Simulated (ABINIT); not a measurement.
AlN (P6_3mc), treated twice.

The database entry behind the starting cell differs from later determinations by our own check (inner coordinate u about 0.002 short), so it need not match the best structure at ambient conditions.

```xyz
4
Lattice="3.1130 0.0000 0.0000 -1.5565 2.6959 0.0000 0.0000 0.0000 4.9810" Properties=species:S:1:pos:R:3 pbc="T T T"
Al    0.0000    1.7973    0.0000
Al    1.5565    0.8986    2.4905
N     0.0000    1.7973    1.8928
N     1.5565    0.8986    4.3833
```

The cell and positions come from the Crystallography Open Database and are kept as given unless a step says otherwise.

The first (ABINIT, G0W0 on PBE, norm-conserving files, 6×6×4 mesh, 151 bands, screening to 179.6 eV, Godby-Needs plasmon pole) moved the gap on the mesh from 4.22 eV to 5.60 eV.

What gap does the second give (ABINIT, G0W0 on PBE, norm-conserving files, 6×6×4 mesh, 151 bands, screening to 179.6 eV, contour deformation)?

5.64 eV, that is +0.04 eV from the first. These two treatments agree here; that need not hold for other pole counts or grids.

Wall times in the study that this comes from, which may hold more runs than are used here (ABINIT, PBE, AlN, 4 atoms, k-mesh 6×6×4, cutoff 36 Ha), all on 4 MPI ranks of Arm Neoverse V2, shared host:

| run | bands | screening cutoff | frequencies | wall time |
| --- | --- | --- | --- | --- |
| SCF | – | – | – | 6.5 s |
| states at fixed density | 159 | – | – | 82 s |
| screening | 151 | 6.6 Ha | plasmon pole | 1.8 min |
| G0W0 self-energy | 151 | 6.6 Ha | plasmon pole | 38 min |
| screening | 151 | 6.6 Ha | – | 3.6 min |
| G0W0 self-energy | 151 | 6.6 Ha | contour deformation | 20 min |

Each time is that of one step. Some steps read the files of earlier runs, which need not all be listed here.

[Paths, hosts, dates, memory and timing lines, banners, echoed tables and standing remarks are left out of the program output.]

[Logs are printed without paths, hosts, clocks, repeated set-up lines and the standing remarks that a program may print on its own settings, such as how far it seeks lower states.]

[Runs of the session that timed out or met a known fault of the program may be left out.]

[Hosts, paths, dates, database ids (printed as entryN), source tags and the programs' standing remarks are cut or masked in the printed files.]

[G0W0 gaps are taken among the corrected bands and points alone; a level outside them can change the order at an edge.]

[Where the unnamed code stands beside ABINIT at settings called matched, ABINIT's density can come from a denser mesh and the files from another edition; pairs whose starting gaps differed by over 0.03 eV were left out, so agreement reads better than it is.]
